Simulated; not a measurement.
## Te_O (0) in a 96-atom cell of SiO2 (P4_2/mnm)

How does the lattice of SiO2 (P4_2/mnm) respond to Te_O at charge 0, and which states lie at the filling edge? The model is a cell of 96 host atoms with 1 O taken out and 1 Te put in.

Method: plane-wave PAW DFT, r2SCAN; relaxation and single points of a defect supercell.

## 1. Starting point

The cell holds 96 atoms: 32 Si, 63 O and 1 Te. Its edges and angles: a = 9.926 Å, b = 9.926 Å, c = 11.836 Å, α = 53.4°, β = 53.4°, γ = 73.2°. It derives from SiO2 (space group P4_2/mnm). Nearest the centre at fractional (0.528, 0.722, 0.375): Te81 at 0.00 Å, Si74 at 1.76 Å, Si85 at 1.76 Å, Si28 at 1.81 Å, O83 at 2.30 Å, O44 at 2.53 Å, O53 at 2.53 Å, O30 at 2.53 Å.

The host's dielectric constants go in as inputs: (3.41, 3.41, 3.58) for the electrons alone, (11.60, 11.60, 9.01) with the ions, computed on the host (DFPT, PBEsol, on the r2SCAN cell), and a cell off the functional's own equilibrium shifts the ionic part.

The cell's shortest repeat is 9.9 Å.

## 2. Geometry, r2SCAN

Random displacements of about 0.05 Å break the site symmetry at the start, so that the relaxation can reach a distorted minimum if there is one. Forces are taken at one point at (¼, ¼, ¼).

File q0.relax/input.yaml:

```yaml
crystal:
  lattice:
    - [0.0, 4.18479536, 2.66840475]
    - [4.18479536, 0.0, 2.66840475]
    - [4.18479536, 4.18479536, 0.0]
  atoms:
    - { symbol: Si, position: [0.0, 0.0, 0.0] }
    - { symbol: Si, position: [0.5, 0.5, 0.5] }
    - { symbol: Si, position: [0.25, 0.25, 0.25] }
    - { symbol: Si, position: [0.75, 0.75, 0.75] }
    - { symbol: O, position: [0.0, 0.0, 0.30610335] }
    - { symbol: O, position: [0.5, 0.5, 0.80610335] }
    - { symbol: O, position: [0.0, 0.0, 0.69389665] }
    - { symbol: O, position: [0.5, 0.5, 0.19389665] }
    - { symbol: O, position: [0.05610335, 0.44389665, 0.75] }
    - { symbol: O, position: [0.55610335, 0.94389665, 0.25] }
    - { symbol: O, position: [0.44389665, 0.05610335, 0.75] }
    - { symbol: O, position: [0.94389665, 0.55610335, 0.25] }
  supercell: [2, 2, 2]
  defects: [{ substitution: { at: 80, symbol: Te } }]
basis:
  ecutwfc: 500
  xc_grid: 2
hamiltonian:
  xc: r2scan
  pseudopotentials: { kind: paw, paw: { folder: soft_1 } }
kpoints:
  mp_grid: { grid: [1, 1, 1], shift: [0.25, 0.25, 0.25] }
scf:
  occupations: { method: fixed }
  max_iter: 60
output:
  forces: true
  charged_corrections: { epsilon: [3.41, 3.41, 3.58], static_epsilon: [11.6, 11.6, 9.01] }
relax:
  f_tol: 0.02
  max_steps: 80
  random_displacement: { amplitude: 0.05, seed: 3460 }
checkpoint:
  write: "../q0.relax.run"
  compress: false
  write_wavefunctions: true
  write_every: 100000
```

Launch:

```
dft run input.yaml --threads 8 --pin off --max-ram 22609MiB --backend cpu --events-out ev --progress --plain --runs-dir out
```

Numbers of over 12 decimals in the logs are rounded to 6 here.

Log:

```text
[... repeated set-up lines and file paths are left out, and long positions are rounded to six places ...]
Engine: dft, aarch64-unknown-linux-gnu
Pseudopotentials: kind: paw
Pseudopotential: Si, paw, valence charge 4, recommended cutoff 500 eV (meta_gga), soft_1/Si.paw
Pseudopotential: O, paw, valence charge 6, recommended cutoff 500 eV (meta_gga), soft_1/O.paw
Pseudopotential: Te, paw, valence charge 16, recommended cutoff 500 eV (meta_gga), soft_1/Te.paw
Functional definition: r2SCAN
  parameter k0 = 0.174
  parameter k1 = 0.065
  parameter a1 = 4.9479
  exchange = r2scan_x(k0 = k0, k1 = k1, a1 = a1)
  correlation = r2scan_c
Crystal: 96 atoms, lattice volume = 747.688 Å³
Basis set: ecut = 500 eV, 18959 PW (Γ), exchange–correlation on 150×150×180 points (8 copies of the dense FFT grid, shifted against one another)
Bands: 357, of which v1, the nominal top of the filled ones, is band 261 counted from 1 (260 counted from 0)
Symmetry: 1 space group operations
k-points: 1
Non-local potential: Si, projectors of the file, l = 0: 2, l = 1: 2, l = 2: 1
Non-local potential: O, projectors of the file, l = 0: 2, l = 1: 2, l = 2: 1
Non-local potential: Te, projectors of the file, l = 0: 2, l = 1: 2, l = 2: 2, l = 3: 1
PAW form: soft (Blöchl's): semilocal exchange-correlation on the pseudo side does not see the compensation charge
PAW frozen core: Si, regenerated for the run's functional (the file was generated under x = pbe(κ = 0.804, μ = 0.219515), c = pbe(β = 0.066725))
PAW frozen core: O, regenerated for the run's functional (the file was generated under x = pbe(κ = 0.804, μ = 0.219515), c = pbe(β = 0.066725))
PAW frozen core: Te, regenerated for the run's functional (the file was generated under x = pbe(κ = 0.804, μ = 0.219515), c = pbe(β = 0.066725))
PAW one-centre angular grid: Si, 302 points (default); XC on 160 Gauss nodes
PAW one-centre angular grid: O, 302 points (default); XC on 160 Gauss nodes
PAW one-centre angular grid: Te, 590 points (default); XC on 160 Gauss nodes
Initial density: superposition of atomic densities (chi_scale 0.1, normalization cell, long waves kept (reshape's long-wave potential 0.72 eV rms))
Initial wavefunctions: pseudopotential atomic-orbital guess
Functional: x = r2scan, c = r2scan; τ floored in thin density (d = 2e-4 eV/Å³)
SCF iter   1: F=—  HF=-63366.232156 eV  |F-HF|=—  |Δ(HF+E_count)|=         —  Δρ=1.44e-1  dr2=1.46e2  dr2_τ=1.73e1  ethr=3.10e-3  ⟨swp⟩=8.0  Hψ=1361  notcnv=0  defer=94
preconditioner: auto → Resta (q_TF=auto, 2.570 Å⁻¹)  ε∞=3.2  [insulator: Δε(μ)=4.749 eV  Ē_g=20.728 eV  n_scr=200 (ndim 8)  ℏωp=30.7 eV  f_vac=0.000  ε∞_Penn≈3.2]
SCF iter   2: F=—  HF=-63340.927844 eV  |F-HF|=—  |Δ(HF+E_count)|=    2.53e1  Δρ=5.35e-2  dr2=1.83e1  dr2_τ=2.10e0  ethr=3.10e-3  ⟨swp⟩=6.0  Hψ=833  notcnv=0  defer=93
SCF iter   3: F=—  HF=-63342.365357 eV  |F-HF|=—  |Δ(HF+E_count)|=    1.44e0  Δρ=2.23e-2  dr2=2.37e0  dr2_τ=1.60e-1  ethr=3.10e-3  ⟨swp⟩=5.0  Hψ=906  notcnv=0  defer=94
SCF iter   4: F=—  HF=-63342.485017 eV  |F-HF|=—  |Δ(HF+E_count)|=   1.20e-1  Δρ=3.29e-3  dr2=4.67e-2  dr2_τ=7.87e-3  ethr=4.54e-4  ⟨swp⟩=5.0  Hψ=568  notcnv=0  defer=94
SCF iter   5: F=—  HF=-63342.488688 eV  |F-HF|=—  |Δ(HF+E_count)|=   3.67e-3  Δρ=7.69e-4  dr2=2.97e-3  dr2_τ=4.24e-4  ethr=8.95e-6  ⟨swp⟩=5.0  Hψ=632  notcnv=0  defer=94
SCF iter   6: F=—  HF=-63342.489309 eV  |F-HF|=—  |Δ(HF+E_count)|=   6.21e-4  Δρ=2.45e-4  dr2=3.05e-4  dr2_τ=4.03e-5  ethr=5.70e-7  ⟨swp⟩=3.0  Hψ=530  notcnv=0  defer=94
SCF iter   7: F=—  HF=-63342.489287 eV  |F-HF|=—  |Δ(HF+E_count)|=   2.22e-5  Δρ=6.45e-5  dr2=2.02e-5  dr2_τ=3.17e-6  ethr=5.84e-8  ⟨swp⟩=2.0  Hψ=522  notcnv=0  defer=94
SCF iter   8: F=-63342.489286 eV  HF=-63342.489287 eV  |F-HF|=2.28e-7  |Δ(HF+E_count)|=   3.19e-7  Δρ=1.52e-5  dr2=1.26e-6  dr2_τ=1.00e-7  ethr=1.92e-9  ⟨swp⟩=4.0  Hψ=1108  notcnv=0
SCF 1 converged in 8 iterations: F = -63342.489286 eV  dr2 = 1.26e-6
  greatest PAW one-centre occupation: 1.001 electrons in one spin orbital (limit 2), on the Te atom at site 80 (counted from 0), in its partial waves of l = 2
relax step   1: F+E_penalty+E_count = -63342.48928633 eV  Δ(F+E_penalty+E_count) = +0.000e0 eV  max|allowed force component| = 2.451e1 eV/Å  Δτ_max = 0.0000 Å  (8 SCF iters, dr2 threshold 1.00e-5 eV, accepted)
[... the SCF cycles and remarks between the steps are left out from here to the last step ...]
relax step   2: F+E_penalty+E_count = -63354.43807235 eV  Δ(F+E_penalty+E_count) = -1.195e1 eV  max|allowed force component| = 8.214e0 eV/Å  Δτ_max = 0.1998 Å  (6 SCF iters, dr2 threshold 1.00e-4 eV, accepted)
relax step   3: F+E_penalty+E_count = -63359.06582085 eV  Δ(F+E_penalty+E_count) = -4.628e0 eV  max|allowed force component| = 3.510e0 eV/Å  Δτ_max = 0.2000 Å  (6 SCF iters, dr2 threshold 1.00e-4 eV, accepted)
relax step   4: F+E_penalty+E_count = -63359.40263648 eV  Δ(F+E_penalty+E_count) = -3.368e-1 eV  max|allowed force component| = 2.289e0 eV/Å  Δτ_max = 0.2000 Å  (6 SCF iters, dr2 threshold 1.00e-4 eV, accepted)
relax step   5: F+E_penalty+E_count = -63359.75770289 eV  Δ(F+E_penalty+E_count) = -3.551e-1 eV  max|allowed force component| = 6.958e-1 eV/Å  Δτ_max = 0.2000 Å  (6 SCF iters, dr2 threshold 1.00e-4 eV, accepted)
relax step   6: F+E_penalty+E_count = -63359.79911810 eV  Δ(F+E_penalty+E_count) = -4.142e-2 eV  max|allowed force component| = 1.531e-1 eV/Å  Δτ_max = 0.0323 Å  (5 SCF iters, dr2 threshold 4.47e-5 eV, accepted)
relax step   7: F+E_penalty+E_count = -63359.80663600 eV  Δ(F+E_penalty+E_count) = -7.518e-3 eV  max|allowed force component| = 4.481e-2 eV/Å  Δτ_max = 0.0205 Å  (5 SCF iters, dr2 threshold 1.46e-6 eV, accepted)
relax step   8: F+E_penalty+E_count = -63359.80720537 eV  Δ(F+E_penalty+E_count) = -5.694e-4 eV  max|allowed force component| = 5.369e-2 eV/Å  Δτ_max = 0.0023 Å  (5 SCF iters, accepted)
SCF iter   1: F=—  HF=-63359.806549 eV  |F-HF|=—  |Δ(HF+E_count)|=         —  Δρ=1.47e-4  dr2=1.60e-4  dr2_τ=5.25e-4  ethr=2.05e-7  ⟨swp⟩=5.0  Hψ=704  notcnv=0  defer=94
SCF iter   2: F=—  HF=-63359.806578 eV  |F-HF|=—  |Δ(HF+E_count)|=   2.90e-5  Δρ=6.81e-5  dr2=2.51e-5  dr2_τ=1.22e-6  ethr=3.06e-8  ⟨swp⟩=2.0  Hψ=626  notcnv=0  defer=94
SCF iter   3: F=—  HF=-63359.807265 eV  |F-HF|=—  |Δ(HF+E_count)|=   6.87e-4  Δρ=1.91e-5  dr2=1.43e-6  dr2_τ=1.95e-7  ethr=4.80e-9  ⟨swp⟩=2.0  Hψ=526  notcnv=0  defer=92
SCF iter   4: F=—  HF=-63359.807266 eV  |F-HF|=—  |Δ(HF+E_count)|=   5.56e-7  Δρ=6.74e-6  dr2=1.93e-7  dr2_τ=3.03e-8  ethr=2.75e-10  ⟨swp⟩=2.0  Hψ=526  notcnv=0  defer=92
SCF iter   5: F=-63359.807266 eV  HF=-63359.807266 eV  |F-HF|=1.47e-9  |Δ(HF+E_count)|=   7.33e-9  Δρ=1.55e-6  dr2=1.17e-8  dr2_τ=1.87e-9  ethr=1.92e-11  ⟨swp⟩=4.0  Hψ=1112  notcnv=0
SCF 9 converged in 5 iterations: F = -63359.807266 eV  dr2 = 1.17e-8
relax step   9: F+E_penalty+E_count = -63359.80726600 eV  Δ(F+E_penalty+E_count) = -6.063e-5 eV  max|allowed force component| = 9.593e-3 eV/Å  Δτ_max = 0.0023 Å  (5 SCF iters, accepted)
NSCF: frozen V_eff on 1 k-points
the band table was solved once a step of the walk had ended and its energy, with any forces and stress, was formed, with the checks that follow a solve (1780 applications of the Hamiltonian). They found nothing against the state; [...]
iter 1 solved again at ethr=2.24e-12 eV; its pass at ethr=3.10e-3 eV (dr2=1.17e-8 eV) is discarded
SCF iter   1: F=—  HF=-63359.807266 eV  |F-HF|=—  |Δ(HF+E_count)|=         —  Δρ=1.55e-6  dr2=1.17e-8  dr2_τ=1.87e-9  ethr=2.24e-12  ⟨swp⟩=2.0  Hψ=1112  notcnv=0
SCF iter   2: F=-63359.807266 eV  HF=-63359.807266 eV  |F-HF|=1.50e-9  |Δ(HF+E_count)|=  8.80e-10  Δρ=7.12e-7  dr2=2.46e-9  dr2_τ=2.84e-10  ethr=2.24e-12  ⟨swp⟩=3.0  Hψ=883  notcnv=0
SCF 10 converged in 2 iterations: F = -63359.807266 eV  dr2 = 2.46e-9
NSCF: frozen V_eff on 1 k-points
the band table was solved once a step of the walk had ended and its energy, with any forces and stress, was formed, with the checks that follow a solve (1148 applications of the Hamiltonian). They found nothing against the state; [...]
SCF converged after 2 iterations
Free energy (F): -63359.807266 eV
Harris-Foulkes:  -63359.807266 eV  (|F-HF|=1.50e-9)
Internal energy: -63359.807266 eV  (E = F + TS)
E sigma→0 (E₀):  -63359.807266 eV
Fermi energy:    13.197588 eV
--- Per-component energies (eV) ---
  E_band       = 660.420025
  E_kinetic    = 12759.183167
  E_local      = -20170.180799  (includes V_loc(G=0)·N_el)
  E_nonlocal   = 3963.393460
  E_hartree    = 7699.931132
  E_xc         = -6413.471765
  E_vxc        = -8387.919716  (∫ρ·V_xc dr)
  E_paw        = -31740.854582  (= ΣΔE_a)
  E_vpaw       = -3401.280283  (= ΣTr[D̂ρ^β])
  E_aug_tail   = 0.019193  (compensation charges beyond the density's cutoff)
  E_vtau       = 497.342700  (kinetic-family band-sum trace: ∫τ·v_τ [+ j·A + Jᵃ·Aᵃ] dr)
  E_ewald      = -29453.653796
  E_core_change = -4.173276  (= ΣΔE_core)
  E_smearing   = -0.000000  (= −TS)
  E_closure    = -0.000000  (closes the sum)
  Σ components = -63359.807266   (vs F -63359.807266, Δ=0.00e0)
--- Forces (eV/Å), atoms counted from 1 ---
  atom   1  Si     0.00009138     0.00018340     0.00195347
  atom   2  Si    -0.00097177     0.00106532    -0.00052229
  [... 25 atoms left out ...]
  atom  28  Si    -0.00062270     0.00200968    -0.00008155
  [... 1 atom left out ...]
  atom  30  O      0.00289360    -0.00218997    -0.00239770
  [... 22 atoms left out ...]
  atom  53  O      0.00095145    -0.00278440     0.00140469
  [... 20 atoms left out ...]
  atom  74  Si     0.00202673     0.00023881    -0.00020145
  [... 3 atoms left out ...]
  atom  78  O     -0.00233610    -0.00030029     0.00156602
  atom  79  O      0.00382344     0.00120063     0.00370301
  atom  80  O      0.00560714     0.00063179    -0.00558934
  atom  81  Te    -0.00077273     0.00955247     0.00092534
  [... 1 atom left out ...]
  atom  83  O      0.00168495    -0.00655941     0.00014809
  [... 1 atom left out ...]
  atom  85  Si     0.00179096     0.00008167    -0.00049709
  [... 11 atoms left out ...]
  max |Σ_I F_I| component: 5.75e-3 eV/Å
--- Band table (eV) ---
  k-point 0: bands = ["-23.9475", "-23.9319", "-23.7451", "-23.6676", [... 349 left out ...] "24.2949", "24.3582", "24.4020", "24.4224"]
--- Relaxed structure (9 steps of the walk, 9 accepted, 0 SCFs on fresh bases) ---
  F+E_penalty+E_count = -63359.80726600 eV   max|allowed force component| = 9.593e-3 eV/Å
  atoms:
    - { symbol: Si, position: [0.002093, 0.005228, -0.004369] }
    - { symbol: Si, position: [0.247037, 0.261177, 0.246283] }
    [... 25 atoms left out ...]
    - { symbol: Si, position: [0.341361, 0.908770, 0.393299] }
    [... 1 atom left out ...]
    - { symbol: O, position: [0.220502, 0.758307, 0.411648] }
    [... 22 atoms left out ...]
    - { symbol: O, position: [0.491529, 0.029842, 0.140549] }
    [... 20 atoms left out ...]
    - { symbol: Si, position: [0.781201, 0.745178, 0.251095] }
    [... 3 atoms left out ...]
    - { symbol: O, position: [0.758508, 0.746976, 0.405823] }
    - { symbol: O, position: [0.512022, 0.477384, 0.343192] }
    - { symbol: O, position: [0.772609, 0.738178, 0.082308] }
    - { symbol: Te, position: [0.515369, 0.734785, 0.335739] }
    [... 1 atom left out ...]
    - { symbol: O, position: [0.733701, 0.516440, 0.381943] }
    [... 1 atom left out ...]
    - { symbol: Si, position: [0.504853, 0.468913, 0.527276] }
    [... 11 atoms left out ...]
```

It took 1.9 min on 8 threads of Arm Neoverse V2, shared host; peak memory 2.5 GiB.

The steps of the relaxation:

| step | energy less that of the first step (eV) | largest force component (eV/Å) |
| --- | --- | --- |
| 1 | 0.0000 | 24.5071 |
| 2 | -11.9488 | 8.2141 |
| 3 | -16.5765 | 3.5104 |
| 4 | -16.9133 | 2.2887 |
| 5 | -17.2684 | 0.6958 |
| 6 | -17.3098 | 0.1531 |
| 7 | -17.3173 | 0.0448 |
| 8 | -17.3179 | 0.0537 |
| 9 | -17.3180 | 0.0096 |

The atoms that moved most (Å, from the sites as typed, ahead of the random displacement):

```
atom      dx      dy      dz  length
Te81  -0.220  -0.436   0.000   0.488
Si28   0.437  -0.129   0.000   0.456
Si74  -0.030   0.269   0.140   0.305
Si85  -0.031   0.268  -0.140   0.304
 O53   0.146  -0.176   0.114   0.256
 O30   0.143  -0.176  -0.114   0.253
 O80  -0.220   0.066   0.057   0.237
 O79  -0.220   0.068  -0.057   0.237
```

The largest force component ends at 0.0096 eV/Å, within the tolerance of 0.02 eV/Å. The energy fell by 17.32 eV, counted from the randomly displaced start.

Neighbours of Te81 at the end:

```
atom  distance (Å)
Si28         2.169
Si85         2.204
Si74         2.204
 O30         2.480
 O53         2.481
 O79         2.513
 O80         2.513
 O83         2.642
 O36         2.642
```

(Continued in part 2 of 2.)

[Logs are printed without paths, hosts, clocks, repeated set-up lines and the standing remarks that a program may print on its own settings, such as how far it seeks lower states.]

[Hosts, paths, dates, database ids (printed as entryN), source tags and the programs' standing remarks are cut or masked in the printed files.]

[A defect's name tells the site on which it was built; relaxed atoms can leave that site.]

[For some hosts the program warned that the k-mesh of the response run may be too coarse for force constants and the static dielectric constant; such warnings are not shown here.]
